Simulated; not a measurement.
# The (110) face of fcc Al (12-atom slab): surface electronic structure, part 2 of 3

How far below the vacuum do the levels of the (110) face of fcc Al (12-atom slab) lie, and where along the normal do they sit?

From the literature, measured:
- Work function, clean Al(110): 4.28 eV (quoted literature experimental value). Quoted in “Microstructure, Corrosion and Mechanical Properties of TiC Particles/Al-5Mg Composite Fillers for Tungsten Arc Welding of 5083 Aluminum Alloy”, 2019, pmc:6766326.

DFT, PBEsol, plane-wave PAW, default files, scalar-relativistic.

So far. Step 2 (The crystal that the slab is cut from): At the Fermi level the DOS is 0.40 states/eV a cell, and on the broadened curves Al 3p holds 63 % of the total there.

## Step 3: Layer-resolved bands, DOS and potential (continued)

A(k,E), middle over k along the path and E. Zero: Fermi level.

Values in eV⁻¹, 12 rows by 16 columns, each cell a mean:
```
0.15 0.09 0.27 0.23 0.24 0.32 0.53 0.41 0.48 0.47 0.26 0.33 0.20 0.45 0.05 0.15
0.08 0.13 0.23 0.28 0.32 0.59 0.49 0.29 0.46 0.46 0.43 0.19 0.28 0.44 0.18 0.05
0.19 0.14 0.15 0.46 0.38 0.52 0.45 0.18 0.15 0.74 0.35 0.23 0.52 0.26 0.09 0.22
0.07 0.14 0.17 0.35 0.48 0.45 0.31 0.16 0.21 0.35 0.43 0.53 0.71 0.14 0.16 0.04
0.21 0.17 0.15 0.26 0.33 0.32 0.25 0.11 0.04 0.21 0.62 0.49 0.39 0.21 0.12 0.24
0.10 0.11 0.19 0.36 0.28 0.07 0.25 0.20 0.16 0.15 0.75 0.60 0.32 0.15 0.20 0.05
0.20 0.18 0.23 0.13 0.06 0.09 0.23 0.26 0.34 0.43 0.35 0.87 0.34 0.16 0.14 0.29
0.13 0.20 0.29 0.12 0.09 0.07 0.12 0.29 0.20 0.14 0.42 0.76 0.25 0.22 0.17 0.07
0.17 0.25 0.27 0.03 0.08 0.11 0.08 0.25 0.21 0.48 0.52 0.33 0.37 0.28 0.15 0.16
0.26 0.27 0.13 0.15 0.10 0.05 0.12 0.30 0.50 0.51 0.23 0.03 0.48 0.20 0.34 0.37
0.22 0.28 0.08 0.03 0.07 0.07 0.13 0.26 0.51 0.18 0.02 0.01 0.27 0.43 0.15 0.13
0.27 0.26 0.04 0.08 0.05 0.16 0.09 0.22 0.03 0.02 0.01 0.01 0.04 0.50 0.44 0.22
```
Columns: k along the path (Å⁻¹) from 0 to 3.75 (not evenly spaced); rows upwards: E (eV) from -7.7 to 1.08.

Peaks of A(k,E) at the labelled points: for each region the eleven nearest the zero at most, each over 6 % of that point's highest, and the highest may be left out; weight and spread sum the levels within three half widths or 0.3 eV, so near peaks share levels. Peaks of the spectral function, the first 40 of 99 rows:

```
point  weight on  E (eV)  A (1/eV)  weight near the peak  rms spread of levels (eV)
    X      total   -7.14     6.564                     2                          0
    X      total   -6.16     6.491                     2                          0
    X      total   -4.92     6.428                     2                          0
    X      total    -3.6     6.424                     2                          0
    X      total   -2.14     6.414                     2                          0
    X      total   -0.58     6.426                     2                          0
    X      total    1.08     6.405                     2                          0
    X        top   -7.14     1.428                 0.436                          0
    X        top   -6.16     1.236                  0.38                          0
    X        top   -4.92     1.103                 0.342                          0
    X        top    -3.6      1.23                 0.383                          0
    X        top   -2.14     1.368                 0.427                          0
    X        top   -0.58     1.451                 0.452                          0
    X        top    1.08     1.487                 0.464                          0
    X     middle   -7.14     0.329                 0.092                          0
    X     middle   -6.16     1.137                 0.354                          0
    X     middle   -4.92     0.515                 0.158                          0
    X     middle    -3.6     0.814                 0.254                          0
    X     middle   -2.14      0.66                 0.206                          0
    X     middle   -0.58     0.658                 0.205                          0
    X     middle    1.08     0.656                 0.205                          0
    Γ      total   -2.02     3.733                     1                          0
    Γ      total   -1.52     4.789                     3                      0.112
    Γ      total   -1.28     8.357                     4                      0.127
    Γ      total   -0.62     4.251                     2                      0.104
    Γ      total   -0.42     4.271                     2                      0.104
    Γ      total   -0.02     3.777                     1                          0
    Γ      total     0.5     3.929                     2                      0.134
    Γ      total    0.76     3.971                     2                      0.134
    Γ        top   -2.02     0.741                 0.208                          0
    Γ        top   -1.28     1.683                 0.636                       0.08
    Γ        top   -0.62     0.854                 0.396                      0.104
    Γ        top   -0.42     0.835                 0.396                      0.104
    Γ        top   -0.02     0.961                 0.267                          0
    Γ        top     0.5      0.77                 0.353                      0.133
    Γ        top    0.76     0.647                 0.353                      0.133
    Γ     middle   -2.02     0.752                 0.218                          0
    Γ     middle   -1.52     0.863                 0.364                      0.117
    Γ     middle    -1.3     0.558                 0.375                      0.123
    Γ     middle   -0.62     0.802                 0.389                      0.104
```

The DOS has structure finer than the step of the table below, so its rows give means over 0.5 eV, whole bins alone (the curve runs from -12.8 to 1.48 eV). Peaks (eV: height): total -4.83: 4.61, -3.62: 5.37, -2.73: 5.31, -2.23: 5.28, -1.52: 5.27, -0.82: 5.91, 0.17: 6.30; Al 3p -4.83: 3.03, -3.62: 3.74, -2.73: 3.84, -2.23: 3.90, -1.52: 3.82, -0.82: 4.06, 0.17: 3.97; Al 3s -6.12: 1.21, -4.83: 1.54, -3.62: 1.57, -2.73: 1.38, -2.23: 1.30, -0.82: 1.63, 0.07: 1.98.

Table of DOS by E, zero at the Fermi level; means over each step; values in states/eV/cell:

```
E (eV)   total   Al 3p   Al 3s
 -12.0       0       0       0
 -11.5  8.4e-4  8.8e-5  7.5e-4
 -11.0   0.261  0.0555   0.205
 -10.5   0.895   0.343   0.550
 -10.0    1.37   0.693   0.676
  -9.5    1.62   0.933   0.684
  -9.0    1.90    1.15   0.741
  -8.5    2.33    1.48   0.839
  -8.0    2.38    1.53   0.840
  -7.5    2.53    1.67   0.855
  -7.0    2.95    1.93    1.00
  -6.5    3.01    1.99   0.999
  -6.0    3.15    2.08    1.05
  -5.5    3.49    2.32    1.15
  -5.0    3.83    2.52    1.27
  -4.5    3.53    2.33    1.17
  -4.0    3.96    2.63    1.28
  -3.5    4.48    3.08    1.34
  -3.0    4.42    3.10    1.26
  -2.5    4.66    3.42    1.16
  -2.0    4.62    3.43    1.11
  -1.5    4.68    3.35    1.21
  -1.0    4.88    3.28    1.41
  -0.5    4.48    3.00    1.30
   0.0    5.68    3.59    1.78
   0.5    5.52    3.67    1.53
   1.0    4.88    3.15    1.42
```

This run's widths, added to any smearing of the DOS itself: Gaussian 0.1 eV, Lorentzian 0.1 eV. The intensity by binding energy, zero at the Fermi level; values in % of the maximum within 13 eV:

```
binding energy (eV)  21.2 eV  150 eV  1486.7 eV  2150 eV  8047.8 eV
                 -1     1.27    1.26       1.30     1.30       1.31
                  0     51.3    50.4       54.2     54.7       55.8
                  1     90.4    90.4       91.5     91.7       92.2
                  2     82.9    83.9       77.5     76.6       74.7
                  3     84.3    83.1       85.0     85.0       84.9
                  4     78.2    75.6       83.6     84.4       85.9
                  5     75.2    71.2       81.7     82.6       84.3
                  6     61.1    58.0       66.2     66.9       68.3
                  7     61.0    57.6       66.9     67.8       69.4
                  8     46.3    42.8       52.3     53.1       54.8
                  9     37.6    34.3       44.2     45.2       47.2
                 10     28.1    23.8       37.6     39.1       42.3
                 11     6.68    4.88       11.2     12.0       13.7
                 12        -   0.408      0.586    0.606      0.647
```

Maxima picked by a test of local sharpness, so broad peaks and shoulders can be missing; peaks within 0.45 eV of a curve's cut are left out. Valence peaks, by row, the first 40 of 70 rows:

```
photon energy (eV)  binding energy (eV)  height (% of the maximum within 13 eV)  main shell  its share (%)
              21.2                  9.8                                   31.78       Al 3s          66.28
              21.2                  9.2                                   41.08       Al 3s           61.2
              21.2                  8.4                                   49.12       Al 3s           56.6
              21.2                  7.8                                   54.31       Al 3s          55.19
              21.2                    7                                   61.63       Al 3s          55.05
              21.2                 6.15                                    67.2       Al 3s          54.26
              21.2                 5.45                                   69.33       Al 3s          54.13
              21.2                 4.85                                   84.68       Al 3s          53.78
              21.2                  3.6                                   94.26       Al 3p          50.01
              21.2                 2.75                                   94.13       Al 3p          54.74
              21.2                  2.2                                   91.62       Al 3p           58.3
              21.2                  1.5                                   91.02       Al 3p          56.89
              21.2                 0.85                                     100       Al 3p          52.66
              21.2                  0.2                                   87.09       Al 3s          50.71
               150                  9.8                                   27.58       Al 3s          58.76
               150                  9.2                                   36.84       Al 3s          53.78
               150                  8.4                                   45.28       Al 3p          51.08
               150                  7.8                                   50.48       Al 3p          52.37
               150                    7                                    58.1       Al 3p          52.28
               150                 6.15                                   63.37       Al 3p          53.19
               150                 5.45                                    65.9       Al 3p          52.93
               150                 4.85                                      81       Al 3p          54.12
               150                  3.6                                   91.45       Al 3p          57.85
               150                 2.75                                   95.23       Al 3p          62.91
               150                  2.2                                   92.81       Al 3p           67.1
               150                  1.5                                      92       Al 3p          66.16
               150                 0.85                                     100       Al 3p          61.62
               150                  0.2                                   86.18       Al 3p          58.91
              1487                  9.8                                   40.81       Al 3s          88.32
              1487                  9.2                                   49.35       Al 3s          85.71
              1487                  8.4                                   55.71       Al 3s          83.28
              1487                 7.85                                    60.6       Al 3s           82.6
              1487                    7                                   67.61       Al 3s          82.24
              1487                 6.15                                   73.24       Al 3s          81.79
              1487                 5.45                                   74.77       Al 3s          81.53
              1487                 4.85                                   91.41       Al 3s          81.71
              1487                  3.6                                   97.31       Al 3s           79.3
              1487                 2.75                                   90.33       Al 3s          76.28
              1487                  2.2                                   86.11       Al 3s          74.27
              1487                 1.45                                   87.34       Al 3s          75.86
```

The planar mean, electrostatic potential oscillates, so the rows of the table below give means over windows of 1.47 Å about each position, cut where the curve ends. Its maxima inside the range that stand out by 2 % of the span (Å: eV): 9.6: -4.25, 10.9: -4.14, 12.3: -4.20, 13.7: -4.15, 15.1: -4.15, 16.6: -4.15, 18.1: -4.15, 19.4: -4.20, 20.9: -4.14, 22.2: -4.25. Its minima: 8.8: -6.26, 10.1: -4.59, 11.6: -5.40, 12.9: -4.99, 14.4: -5.13, 15.9: -5.12, 17.3: -5.13, 18.8: -4.99, 20.1: -5.40, 21.6: -4.59, 22.9: -6.26.

From the Fermi level. Planar mean, electrostatic potential against z; means over each step:

```
z (Å)  planar mean, electrostatic potential (eV)
 0.73                                       4.09
 2.21                                       4.09
 3.68                                       4.09
 5.15                                       4.05
 6.62                                       2.77
 8.09                                      -3.97
 9.55                                      -4.73
11.03                                      -4.64
12.50                                      -4.63
13.97                                      -4.61
15.44                                      -4.61
16.91                                      -4.61
18.38                                      -4.56
19.85                                      -4.74
21.32                                      -4.39
22.79                                      -5.15
24.26                                      -1.13
25.73                                       3.77
27.20                                       4.08
28.67                                       4.09
30.14                                       4.09
```

Shapes are the site's partial DOS without matrix elements, which overweights lines from ligand s bands. The intensity by emission energy less the core level's binding energy, zero at the Fermi level; read off at these points; values in % of the unpolarised maximum:

```
emission energy less the core level's binding energy (eV)  Al K-beta  Al K-beta, E along x  Al K-beta, E along y  Al K-beta, E along z  Al L2,3
                                                    -12.0       1.73                  1.74                  1.77                  1.69    0.117
                                                    -11.0       6.14                  6.13                  6.21                  6.09     17.4
                                                    -10.0       20.9                  21.1                  21.4                  20.2     47.2
                                                     -9.0       35.8                  36.3                  36.8                  34.2     55.2
                                                     -8.0       47.5                  48.2                  49.1                  45.3     62.8
                                                     -7.0       56.8                  57.4                  59.0                  53.9     70.7
                                                     -6.0       64.7                  65.8                  68.5                  59.8     78.3
                                                     -5.0       73.2                  73.9                  79.2                  66.6     89.6
                                                     -4.0       82.1                  81.6                  86.9                  77.9     94.9
                                                     -3.0       93.8                  92.8                  96.7                  91.9     91.5
                                                     -2.3      100.0                  96.8                   101                   102     85.3
                                                     -2.2       99.9                  96.6                   101                   102     84.6
                                                     -2.0       99.3                  95.8                  99.9                   102     83.6
                                                     -1.2       93.8                  91.4                  87.2                   103     95.6
                                                     -1.0       91.9                  89.7                  83.6                   102     98.9
                                                      0.0       48.7                  47.4                  42.1                  53.3     55.1
                                                      1.0       6.88                  6.69                  6.22                  7.29    0.295
```

Sums over each group's atoms; left-over states aren't shared out by site. Site centres, by row:

```
       group  element  shell  occupied states  centre of occupied part (eV)  centre up to the window's top (eV)
     layer 1       Al     3s            1.081                        -4.355                              -3.494
     layer 1       Al     3p            1.844                        -3.249                              -2.123
     layer 2       Al     3s            0.931                        -4.917                              -3.838
     layer 2       Al     3p             2.04                        -4.211                              -3.309
     layer 3       Al     3s           0.9265                        -4.837                              -3.802
     layer 3       Al     3p            2.026                        -4.348                              -3.473
      middle       Al     3s            1.862                        -4.795                              -3.776
      middle       Al     3p            4.045                        -4.314                              -3.421
other layers       Al     3s            6.667                        -4.743                              -3.776
other layers       Al     3p            14.05                        -4.156                              -3.232
```

Recipe: projected DOS times atomic cross section and asymmetry factor (unpolarised light, 54.7° from the beam), occupied states only, Fermi edge at 77 K, a Lorentzian width of 0.1 eV growing by 0 eV per eV of binding energy, and a resolution of 0.1 eV. Each atom is damped by exp[−depth/(λ cos θ)], θ = 60° from the normal, λ from the universal curve. Curves are cut 10 eV under the photon energy, above any shell that the free atom's threshold puts out of reach, or at the lower edge of the window: 11.2 eV at 21.2 eV, 12.8 eV at 150 eV, 12.8 eV at 1486.7 eV, 12.8 eV at 2150 eV and 12.8 eV at 8047.8 eV. Matrix elements of the solid and inelastic losses aren't modelled, nor non-dipole terms, which matter above 3 keV.

How the area divides among the shells (%):

```
shell  21.2 eV  150 eV  1486.7 eV  2150 eV  8047.8 eV
Al 3s     51.8    43.3       80.8     85.5       95.3
Al 3p     48.2    56.7       19.2     14.5        4.7
```

Regions along c: top from 21.6 to 27.7 Å, middle from 14.8 to 16.9 Å.

States with weight above 0.08 nearest the zero at X of the zone, within the window kept, -8.0 to 1.1 eV (levels that the program groups as degenerate share a row):

```
E (eV)  weight, total  weight, top  weight, middle
 -7.90           2.00         0.40            0.41
 -7.14           2.00         0.44            0.09
 -6.17           2.00         0.38            0.35
 -4.93           2.00         0.34            0.16
 -3.61           2.00         0.38            0.25
 -2.15           2.00         0.43            0.21
 -0.58           2.00         0.45            0.20
  1.09           2.00         0.46            0.20
```

States with weight above 0.08 nearest the zero at Γ of the zone, within the window kept, -8.0 to 1.1 eV (levels that the program groups as degenerate share a row):

```
E (eV)  weight, total  weight, top  weight, middle
 -2.03           1.00         0.21            0.22
 -1.53           1.00         0.04            0.24
 -1.32           1.00         0.23            0.04
 -1.27           1.00         0.24            0.09
 -1.19           1.00         0.12            0.01
 -0.62           1.00         0.20            0.21
 -0.41           1.00         0.19            0.18
 -0.02           1.00         0.27            0.04
  0.50           1.00         0.20            0.07
  0.76           1.00         0.15            0.08
```

States with weight above 0.08 nearest the zero at Y of the zone, within the window kept, -8.0 to 1.1 eV (levels that the program groups as degenerate share a row):

```
E (eV)  weight, total  weight, top  weight, middle
 -6.56           2.00         0.09            0.45
 -6.25           2.00         0.26            0.03
 -5.71           2.00         0.40            0.43
 -4.97           2.00         0.43            0.07
 -4.04           2.00         0.36            0.39
 -2.88           2.00         0.39            0.13
 -1.20           2.00         0.38            0.25
  0.10           2.00         0.44            0.20
```

States with weight above 0.08 nearest the zero at S of the zone, within the window kept, -8.0 to 1.1 eV (levels that the program groups as degenerate share a row):

```
E (eV)  weight, total  weight, top  weight, middle
 -3.69           2.00         0.42            0.43
 -3.43           2.00         0.38            0.41
 -2.98           2.00         0.46            0.08
 -2.68           2.00         0.38            0.09
 -2.10           2.00         0.39            0.35
 -1.73           2.00         0.27            0.42
 -1.07           2.00         0.32            0.17
 -0.30           2.00         0.52            0.09
  0.75           2.00         0.29            0.30
  0.94           2.00         0.59            0.13
```

The largest force component on a free atom is 0.070 eV/Å, so the geometry isn't quite at rest for these settings. At the Fermi level the DOS is 5.77 states/eV a cell, and on the broadened curves Al 3p holds 63 % of the total there.

Measured cost: 34 s on 2 threads of Arm Neoverse V2, shared host (SCF, states at listed k-points, fields at the nuclei and DOS, PBEsol, Al, 12 atoms, k-mesh 10×14×1, cutoff 420 eV).

(Part 2 of 3 ends here.)

[Logs are printed without paths, hosts, clocks, repeated set-up lines and the standing remarks that a program may print on its own settings, such as how far it seeks lower states.]

[Hosts, paths, dates, database ids (printed as entryN), source tags and the programs' standing remarks are cut or masked in the printed files.]

[Maps of the electrostatic potential energy from the program leave out the sawtooth potential of an applied field or a dipole correction, so their vacuum need not be flat; work functions include it.]
